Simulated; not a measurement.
# The (110) face of fcc Pb (8-atom slab): surface electronic structure, part 2 of 2

How far below the vacuum do the levels of the (110) face of fcc Pb (8-atom slab) lie, and where along the normal do they sit? Spin–orbit coupling is left out of the bands unless a step names it.

DFT, PBEsol, plane-wave PAW, default files, scalar-relativistic.

So far, work function, upper face (eV): step 2 (relaxing the atoms) 3.74.

**3. Layer-resolved bands, DOS and potential (continued)**

A(k,E), total over k along the path and E. Zero: Fermi level.

Ten even steps from '0' (0.02 eV⁻¹) to '9' (5.63 eV⁻¹), each cell a mean:
```
135655543356785466346622336641
024455443456689987454444124410
222233566446589886521144134323
211332235445769994343332464332
022343224445645754446511343310
011123334654453224433342443110
332222333334463111331126535443
223123333454444210134434253112
001223445565536831012453561000
112322454468665694234446754211
433343222334532269742247712344
111244322211244459754445431111
113311221000011112653354024211
432100000000000000255551001344
100000000000000000024410000001
000000000000000000001100000000
000000000000000000000000000000
000000000000000000000000000000
000000000111000000001100000000
000002444554432233344421000000
000035443335544333455554200000
001441111221353444444444431000
```
Columns: k along the path (Å⁻¹) from 0 to 3.06; rows upwards: E (eV) from -7.7 to 2.76.

A(k,E), top over k along the path and E. Zero: Fermi level.

Ten even steps from '_' (0.00 eV⁻¹) to '@' (1.57 eV⁻¹), each cell a mean:
```
..--==++==++++====--++++**##++==****--++####--::----****==..
__::--======------==++**++####%%%%**==++++++==--....====::__
::::::::----==++**====++++**%%%%##**++::....====..::====::::
::....--::::::--==++==++##**@@@@**--::==----::::==**++::--::
__..::====--::::--======++====**++------++++....--==--::____
__......--------==**++====++--..::++==----====::--==--....__
----::--::::----::--==++==++::..__..----....::**++--++======
::::::..--==----====++========::..__..::--::--==::++--....::
____..::::------====++++==--**##--..__..::--==::**++..______
....::--..::======--++**++**++**@@==::::------****++==::....
==------==--::::::--::--==--::::++@@##==::..==**++..::======
........--==--::::..____::--------**##++++++==++::::........
....::::..........__________........==++----++--__..::....__
::::..______________________________..==++++--..______::::::
______________________________________..::--..______________
____________________________________________________________
____________________________________________________________
____________________________________________________________
____________________..______________________________________
__________::----====++====::::::::::--------::______________
________--++------::--==++==--------==++++++==--..__________
____..====........::....::====++++==++++++++++++--::..______
```
Columns: k along the path (Å⁻¹) from 0 to 3.06; rows upwards: E (eV) from -7.7 to 2.76.

A(k,E), middle over k along the path and E. Zero: Fermi level.

Ten even steps from '0' (0.01 eV⁻¹) to '9' (2.16 eV⁻¹), each cell a mean:
```
025643322345764444234422225620
014445433445479965333333014310
211323465445588885411144134112
211331234335757794232222463232
011233223245544745434310332310
010022113432443224432222333100
222112222323353101331114425333
122112222342344200135433133111
000213445664425720012452351000
001222554458554472134446632100
211243111245532267642136711222
011244122311344459644434541000
123422332000012212632234124311
443100000000000000254351001344
110000000000000000025520000001
000000000000000000001100000000
000000000000000000000000000000
000000000000000000000000000000
000000000000000000000000000000
000002334443322223344421000000
000024333335444333344444200000
001341111111342333333333331000
```
Columns: k along the path (Å⁻¹) from 0 to 3.06; rows upwards: E (eV) from -7.7 to 2.76.

Peaks of A(k,E) at the labelled points: for each region the eleven nearest the zero at most, each over 6 % of that point's highest, and the highest may be left out; weight and spread sum the levels within three half widths or 0.3 eV, so near peaks share levels. Peaks of the spectral function, the first 40 of 97 rows:

| point | weight on | E (eV) | A (1/eV) | weight near the peak | rms spread of levels (eV) |
| --- | --- | --- | --- | --- | --- |
| X | total | -3.7 | 3.26 | 2 | 0 |
| X | total | -2.28 | 3.292 | 2 | 0 |
| X | total | -0.46 | 3.279 | 2 | 0 |
| X | total | 1.38 | 3.276 | 2 | 0 |
| X | top | -3.7 | 0.603 | 0.363 | 0 |
| X | top | -2.28 | 1.077 | 0.661 | 0 |
| X | top | -0.46 | 1.007 | 0.616 | 0 |
| X | top | 1.38 | 0.82 | 0.497 | 0 |
| X | middle | -3.7 | 1.431 | 0.889 | 0 |
| X | middle | -2.28 | 0.66 | 0.388 | 0 |
| X | middle | -0.46 | 1.023 | 0.626 | 0 |
| X | middle | 1.38 | 1.027 | 0.63 | 0 |
| Γ | total | -3.18 | 1.939 | 2 | 0.262 |
| Γ | total | -2.66 | 2.054 | 2 | 0.262 |
| Γ | total | -1.74 | 3.632 | 3 | 0.205 |
| Γ | total | -1.34 | 2.678 | 4 | 0.352 |
| Γ | total | -0.92 | 2.396 | 2 | 0.207 |
| Γ | total | -0.28 | 2.344 | 2 | 0.199 |
| Γ | total | 0.08 | 2.293 | 2 | 0.199 |
| Γ | total | 0.84 | 2.174 | 1 | 0 |
| Γ | total | 1.54 | 3.711 | 3 | 0.282 |
| Γ | total | 2.14 | 2.581 | 3 | 0.231 |
| Γ | total | 2.62 | 3.851 | 3 | 0.231 |
| Γ | top | -6.72 | 0.921 | 0.771 | 0.155 |
| Γ | top | -3.16 | 0.332 | 0.465 | 0.241 |
| Γ | top | -2.66 | 0.61 | 0.465 | 0.241 |
| Γ | top | -1.74 | 0.98 | 0.689 | 0.169 |
| Γ | top | -0.9 | 0.773 | 0.507 | 0.18 |
| Γ | top | -0.28 | 0.571 | 0.529 | 0.196 |
| Γ | top | 0.1 | 0.67 | 0.529 | 0.196 |
| Γ | top | 0.84 | 0.61 | 0.289 | 0 |
| Γ | top | 1.54 | 0.912 | 0.635 | 0.25 |
| Γ | top | 2.62 | 1.158 | 0.777 | 0.19 |
| Γ | middle | -6.72 | 1.213 | 1.014 | 0.152 |
| Γ | middle | -3.18 | 0.912 | 0.665 | 0.215 |
| Γ | middle | -2.68 | 0.43 | 0.665 | 0.215 |
| Γ | middle | -1.74 | 1.408 | 1.301 | 0.214 |
| Γ | middle | -1.34 | 1.184 | 1.506 | 0.304 |
| Γ | middle | -0.3 | 0.797 | 0.722 | 0.347 |
| Γ | middle | 0.86 | 0.639 | 0.295 | 0 |

The DOS has structure finer than the step of the table below, so its rows give means over 1 eV, whole bins alone (the curve runs from -19.1 to 3.38 eV). Peaks (eV: height): total -16.9: 171; Pb 6p -1.8: 6.38, -0.7: 4.62, 1.6: 6.20, 2.6: 6.53; Pb 6s -9.6: 1.83, -7.9: 4.74, -6.8: 4.96, -1.8: 1.01; Pb 5d -16.9: 170.

The DOS by E, zero at the Fermi level; means over each step; values in states/eV/cell:

| E (eV) | total | Pb 6p | Pb 6s | Pb 5d |
| --- | --- | --- | --- | --- |
| -18 | 0.00767 | 1.3e-5 | 6.1e-6 | 0.00765 |
| -17 | 79.2 | 0.164 | 0.0571 | 79.0 |
| -16 | 0.802 | 8.5e-4 | 1.2e-4 | 0.801 |
| -15 | 0 | 0 | 0 | 0 |
| -14 | 0 | 0 | 0 | 0 |
| -13 | 0 | 0 | 0 | 0 |
| -12 | 0.146 | 0.0190 | 0.127 | 0 |
| -11 | 1.26 | 0.335 | 0.925 | 0.00201 |
| -10 | 2.15 | 0.658 | 1.47 | 0.00854 |
| -9 | 3.03 | 0.796 | 2.21 | 0.0187 |
| -8 | 4.69 | 0.757 | 3.89 | 0.0319 |
| -7 | 4.64 | 0.359 | 4.25 | 0.0178 |
| -6 | 0.0754 | 0.00150 | 0.0735 | 1.8e-4 |
| -5 | 0 | 7.0e-5 | 0 | 0 |
| -4 | 0.647 | 0.609 | 0.0239 | 0.00160 |
| -3 | 3.28 | 3.02 | 0.193 | 0.0139 |
| -2 | 5.94 | 5.22 | 0.606 | 0.0257 |
| -1 | 4.02 | 3.41 | 0.520 | 0.0166 |
| 0 | 4.33 | 3.76 | 0.455 | 0.0197 |
| 1 | 4.88 | 4.31 | 0.377 | 0.0193 |
| 2 | 6.10 | 5.47 | 0.274 | 0.0180 |

Simulated valence spectra by photon energy, shown to 13 eV, since a deeper line would dwarf them at some energies; the 100 % can be that line's tail at the edge; this run's widths, added to any smearing of the DOS itself: Gaussian 0.15 eV, Lorentzian 0.1 eV plus 0.08 an eV of depth. Intensity against binding energy, zero at the Fermi level; values in % of the maximum within 13 eV:

| binding energy (eV) | 21.2 eV | 40.8 eV | 1486.7 eV | 5414.7 eV |
| --- | --- | --- | --- | --- |
| -1 | 1.86 | 5.37 | 5.88 | 6.04 |
| 0 | 40.8 | 14.2 | 23.0 | 34.5 |
| 1 | 69.4 | 21.2 | 36.0 | 56.3 |
| 2 | 97.3 | 26.4 | 49.2 | 78.3 |
| 3 | 49.0 | 17.1 | 29.2 | 43.4 |
| 4 | 11.9 | 11.6 | 15.3 | 18.6 |
| 5 | 3.47 | 11.9 | 14.4 | 15.8 |
| 6 | 5.85 | 14.4 | 21.9 | 27.3 |
| 7 | 26.6 | 20.8 | 60.0 | 92.9 |
| 8 | 30.8 | 26.0 | 64.6 | 96.9 |
| 9 | 24.1 | 30.0 | 55.1 | 75.5 |
| 10 | 17.4 | 36.4 | 53.1 | 65.2 |
| 11 | 9.01 | 47.1 | 57.0 | 61.8 |
| 12 | - | 66.0 | 68.8 | 65.1 |

Maxima picked by a test of local sharpness, so broad peaks and shoulders can be missing; peaks within 0.45 eV of a curve's cut are left out. Valence peaks, by row:

| photon energy (eV) | binding energy (eV) | height (% of the maximum within 13 eV) | main shell | its share (%) |
| --- | --- | --- | --- | --- |
| 21.2 | 7.8 | 31.25 | Pb 6s | 62.05 |
| 21.2 | 1.85 | 100 | Pb 6p | 96.08 |
| 21.2 | 0.75 | 84.78 | Pb 6p | 96.22 |
| 40.8 | 16.9 | 2878 | Pb 5d | 99.99 |
| 40.8 | 1.85 | 26.93 | Pb 6p | 65.59 |
| 40.8 | 0.75 | 24.64 | Pb 6p | 67.59 |
| 1487 | 16.9 | 2828 | Pb 5d | 99.96 |
| 1487 | 7.75 | 65.49 | Pb 6s | 61.94 |
| 1487 | 1.85 | 50.64 | Pb 6p | 65.77 |
| 1487 | 0.75 | 41.88 | Pb 6p | 65.23 |
| 5415 | 16.9 | 2515 | Pb 5d | 99.92 |
| 5415 | 7.6 | 100 | Pb 6s | 75.35 |
| 5415 | 1.85 | 80.98 | Pb 6p | 71.12 |
| 5415 | 0.75 | 66.24 | Pb 6p | 70.62 |

From the Fermi level. Planar mean, electrostatic potential against z:

z (Å), planar mean, electrostatic potential (eV) and a bar from the least value:
```
      0.0       3.75 ##############################
      0.5       3.75 ##############################
      1.0       3.75 ##############################
      1.5       3.75 ##############################
      2.0       3.75 ##############################
      2.5       3.75 ##############################
      3.0       3.75 ##############################
      3.5       3.74 ##############################
      4.0       3.74 ##############################
      4.5       3.71 ##############################
      5.0       3.64 ##############################
      5.5       3.37 #############################
      6.0       2.44 ##########################
      6.5      -1.48 ###############
      7.0      -5.65 ####
      7.5      -6.64 #
      8.0      -6.91 
      8.5      -6.72 #
      9.0      -6.18 ##
      9.5      -3.97 ########
     10.0      -5.21 #####
     10.5      -6.29 ##
     11.0      -5.63 ####
     11.5      -4.38 #######
     12.0      -6.19 ##
     12.5      -6.17 ##
     13.0      -4.19 ########
     13.5      -5.45 ####
     14.0      -6.32 ##
     14.5      -5.51 ####
     15.0      -4.49 #######
     15.5      -6.21 ##
     16.0      -6.07 ##
     16.5      -3.84 #########
     17.0      -5.35 ####
     17.5      -6.52 #
     18.0      -6.77 
     18.5      -6.74 
     19.0      -6.30 ##
     19.5      -4.14 ########
     20.0       1.19 #######################
     20.5       3.04 ############################
     21.0       3.55 #############################
     21.5       3.69 ##############################
     22.0       3.73 ##############################
     22.5       3.74 ##############################
     23.0       3.75 ##############################
     23.5       3.75 ##############################
     24.0       3.75 ##############################
     24.5       3.75 ##############################
     25.0       3.75 ##############################
     25.5       3.75 ##############################
     26.0       3.75 ##############################
```

Sums over each group's atoms; left-over states aren't shared out by site. Site centres, by row:

| group | element | shell | occupied states | centre of occupied part (eV) | centre up to the window's top (eV) |
| --- | --- | --- | --- | --- | --- |
| layer 1 | Pb | 6s | 1.835 | -7.729 | -7.17 |
| layer 1 | Pb | 6p | 2.119 | -2.613 | -0.2397 |
| layer 1 | Pb | 5d | 9.991 | -16.92 | -16.91 |
| layer 2 | Pb | 6s | 1.81 | -7.549 | -6.875 |
| layer 2 | Pb | 6p | 2.176 | -3.257 | -0.7202 |
| layer 2 | Pb | 5d | 9.989 | -16.81 | -16.8 |
| layer 3 | Pb | 6s | 1.823 | -7.521 | -6.89 |
| layer 3 | Pb | 6p | 2.155 | -3.399 | -0.9287 |
| layer 3 | Pb | 5d | 9.989 | -16.86 | -16.84 |
| middle | Pb | 6s | 3.656 | -7.565 | -6.967 |
| middle | Pb | 6p | 4.281 | -3.361 | -0.784 |
| middle | Pb | 5d | 19.98 | -16.9 | -16.88 |
| other layers | Pb | 6s | 5.468 | -7.6 | -6.978 |
| other layers | Pb | 6p | 6.45 | -3.093 | -0.6121 |
| other layers | Pb | 5d | 29.97 | -16.86 | -16.85 |

Recipe: projected DOS times atomic cross section and asymmetry factor (unpolarised light, 60° from the beam), occupied states only, Fermi edge at 77 K, a Lorentzian width of 0.1 eV growing by 0.08 eV per eV of binding energy, and a resolution of 0.15 eV. Each atom is damped by exp[−depth/(λ cos θ)], θ = 60° from the normal, λ from the universal curve. Curves are cut 10 eV under the photon energy, above any shell that the free atom's threshold puts out of reach, or at the lower edge of the window: 11.2 eV at 21.2 eV, 19.1 eV at 40.8 eV, 19.1 eV at 1486.7 eV and 19.1 eV at 5414.7 eV. Matrix elements of the solid and inelastic losses aren't modelled, nor non-dipole terms, which matter above 3 keV.

How the area divides among the shells (%):

| shell | 21.2 eV | 40.8 eV | 1486.7 eV | 5414.7 eV |
| --- | --- | --- | --- | --- |
| Pb 6s | 19.9 | 0.1 | 2.4 | 4.8 |
| Pb 6p | 80.1 | 0.8 | 1.6 | 3.0 |
| Pb 5d | 0.0 | 99.0 | 95.9 | 92.2 |

Cross sections used, in Mb an electron:

| shell | 21.2 eV | 40.8 eV | 1486.7 eV | 5414.7 eV |
| --- | --- | --- | --- | --- |
| Pb 6s | 0.31 | 0.029 | 4.9e-4 | 5.5e-5 |
| Pb 6p | 0.99 | 0.16 | 2.8e-4 | 3.0e-5 |
| Pb 5d | - | 4.5 | 0.0037 | 2.0e-4 |

Regions along c: top from 16.6 to 23.0 Å, middle from 10.7 to 15.5 Å.

States with weight above 0.08 nearest the zero at X of the zone, within the window kept, -8.0 to 2.8 eV (levels that the program groups as degenerate share a row):

| E (eV) | weight, total | weight, top | weight, middle |
| --- | --- | --- | --- |
| -3.69 | 2.00 | 0.36 | 0.89 |
| -2.29 | 2.00 | 0.66 | 0.39 |
| -0.46 | 2.00 | 0.62 | 0.63 |
| 1.38 | 2.00 | 0.50 | 0.63 |

States with weight above 0.08 nearest the zero at Γ of the zone, within the window kept, -8.0 to 2.8 eV (levels that the program groups as degenerate share a row):

| E (eV) | weight, total | weight, top | weight, middle |
| --- | --- | --- | --- |
| -1.78 | 1.00 | 0.26 | 0.40 |
| -1.70 | 1.00 | 0.30 | 0.37 |
| -1.31 | 1.00 | 0.13 | 0.53 |
| -0.90 | 1.00 | 0.38 | 0.21 |
| -0.29 | 1.00 | 0.22 | 0.39 |
| 0.10 | 1.00 | 0.31 | 0.12 |
| 0.84 | 1.00 | 0.29 | 0.29 |
| 1.52 | 1.00 | 0.22 | 0.28 |
| 1.54 | 1.00 | 0.27 | 0.37 |
| 2.13 | 1.00 | 0.14 | 0.52 |

States with weight above 0.08 nearest the zero at Y of the zone, within the window kept, -8.0 to 2.8 eV (levels that the program groups as degenerate share a row):

| E (eV) | weight, total | weight, top | weight, middle |
| --- | --- | --- | --- |
| -2.83 | 2.00 | 0.36 | 0.86 |
| -1.81 | 2.00 | 0.66 | 0.45 |
| -1.16 | 2.00 | 0.67 | 0.37 |
| -1.10 | 2.00 | 0.29 | 1.02 |
| 0.51 | 2.00 | 0.26 | 1.06 |
| 0.89 | 2.00 | 0.61 | 0.35 |
| 1.38 | 2.00 | 0.73 | 0.42 |
| 1.48 | 2.00 | 0.58 | 0.78 |
| 2.07 | 2.00 | 0.21 | 1.14 |
| 2.09 | 2.00 | 0.54 | 0.56 |

States with weight above 0.08 nearest the zero at S of the zone, within the window kept, -8.0 to 2.8 eV (levels that the program groups as degenerate share a row):

| E (eV) | weight, total | weight, top | weight, middle |
| --- | --- | --- | --- |
| -6.66 | 2.00 | 0.43 | 0.75 |
| -4.13 | 2.00 | 0.28 | 1.04 |
| -3.63 | 2.00 | 0.64 | 0.30 |
| -2.76 | 2.00 | 0.62 | 0.72 |
| -1.63 | 2.00 | 0.44 | 0.74 |
| -0.93 | 2.00 | 0.37 | 0.96 |
| 0.46 | 2.00 | 0.64 | 0.38 |
| 0.81 | 2.00 | 0.43 | 0.64 |
| 2.34 | 2.00 | 0.63 | 0.60 |
| 2.43 | 2.00 | 0.60 | 0.60 |

The largest force component on a free atom is 0.104 eV/Å, so the geometry isn't quite at rest for these settings. At the Fermi level the DOS is 4.71 states/eV a cell, and on the broadened curves Pb 6p holds 88 % of the total there.

**4. Summary of results**

```
work function : 3.75 eV
```

**Reading.** The Fermi level of the (110) face of fcc Pb (8-atom slab) lies 3.75 eV below the vacuum. No level with weight over 0.3 between −3.0 and 2.8 eV at the labelled points has over 36 % of its weight in the top region and under 6 % in the middle, the test used here for a surface state; levels near these limits can still be surface states of a thicker slab. At 21.2 eV the valence spectrum has its highest listed peaks within 10.8 eV at 0.8 eV (Pb 6p), 1.9 eV (Pb 6p) and 7.8 eV (Pb 6s). At 1486.7 eV the valence spectrum has its highest listed peaks within 13 eV at 0.8 eV (Pb 6p), 1.9 eV (Pb 6p) and 7.8 eV (Pb 6s), and the deeper Pb 5d line at 16.9 eV is higher still (without the spin–orbit splitting that a measurement shows). The shell named is the one with most of the intensity, cross sections included, not always the one with most states there. Semilocal functionals put filled localised shells such as Pb 5d too near the top of the filled states. Small or evenly spaced maxima in the DOS and spectra can be ripples of the k-mesh or the slab's few quantum-well levels. Spin–orbit coupling is left out, which matters for the heavy atoms here. The slab's own atoms span 11.7 Å, so bulk bands appear as a few quantum-well levels, and states of the two faces can mix.

Run times and hardware (PBEsol, Pb, 8 atoms, cutoff 420 eV), all on 4 threads of Arm Neoverse V1, shared host:

| run | k-mesh | wall time |
| --- | --- | --- |
| relaxation of atoms | 6×8×1 | 41 s |
| SCF, states at listed k-points, fields at the nuclei and DOS | 8×10×1 | 46 s |

[Logs are printed without paths, hosts, clocks, repeated set-up lines and the standing remarks that a program may print on its own settings, such as how far it seeks lower states.]

[Hosts, paths, dates, database ids (printed as entryN), source tags and the programs' standing remarks are cut or masked in the printed files.]

[Maps of the electrostatic potential energy from the program leave out the sawtooth potential of an applied field or a dipole correction, so their vacuum need not be flat; work functions include it.]
